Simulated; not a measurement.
## Mg (P6_3/mmc, 2 atoms in the cell): free strain along a against strain, fitted and tested on a withheld row

System: Mg (P6_3/mmc, 2 atoms in the cell), 2 Mg in the cell. From the study “Mg (P6_3/mmc, 2 atoms in the cell) under uniaxial strain along c”.

Method: DFT LDA, scalar-relativistic, plane waves, PAW; PAW set soft_1. Settings shared by all rows: cutoff 420 eV, 15×15×8 k-mesh. The PAW files were made for PBE; the program adapts parts of them to the functional of the run, but their partial waves stay those of PBE, an approximation that was not tested in this session. Only the zone centre was solved, so an instability at another wavevector cannot show here.

Stress is positive in compression; energies are extrapolated to zero smearing, and E0 is that at rest; the edges not held and the atoms are relaxed in each cell; all runs use 15×15×8 k points and Methfessel-Paxton smearing of 0.2 eV.

Results; the value marked ? is withheld:

| strain (%) | free strain along a (%) |
| --- | --- |
| -4 | 0.816 |
| -3 | 0.583 |
| -2 | 0.399 |
| -1 | 0.212 |
| 0 | 0.000 |
| 1 | ? |
| 2 | -0.450 |
| 3 | -0.701 |
| 4 | -0.960 |

Choose a law, fit it, and give the withheld free strain along a (strain = 1 %).

**Law.** A free edge answers a strain in proportion at first, so a cubic holds the ratio and its change. In symbols, y = c0 + c1 x + c2 x² + c3 x³, both in %, with free strain along a in %.

**Fit.** Least squares on 8 rows gives c0 = -0.0040861, c1 = -0.20845, c2 = -0.0047046 and c3 = -8.1525e-4.

| strain (%) | computed | fit | computed − fit |
| --- | --- | --- | --- |
| -4 | 0.816 | 0.8066 | 0.0094 |
| -3 | 0.583 | 0.6009 | -0.0179 |
| -2 | 0.399 | 0.4005 | -0.0015 |
| -1 | 0.212 | 0.2005 | 0.0115 |
| 0 | 0.000 | -0.0041 | 0.0041 |
| 2 | -0.450 | -0.4463 | -0.0037 |
| 3 | -0.701 | -0.6938 | -0.0072 |
| 4 | -0.960 | -0.9653 | 0.0053 |

At zero strain the ratio is −c1 = 0.208, the Poisson ratio for this pair of directions.

**Prediction.** At strain = 1 % the law predicts -0.2181 %. The computed value is -0.219 %, 0.0009 below the prediction (0.4 % of it). The row lies between fitted rows, so this is an interpolation. The miss is smaller than the rms residual of the fit, 0.0091.

Measured cost of this study's runs, whether or not they are used above (LDA, Mg, 2 atoms, k-mesh 15×15×8, cutoff 420 eV), all on 4 threads of Intel Xeon at 2.50GHz (Skylake/Cascade Lake), shared host:

| run | runs | wall time |
| --- | --- | --- |
| cell relaxation | 10 | 8.4 to 19 s each |
| DFPT phonons | 9 | 21 to 23 s each |

[Hosts, paths, dates, database ids (printed as entryN), source tags and the programs' standing remarks are cut or masked in the printed files.]
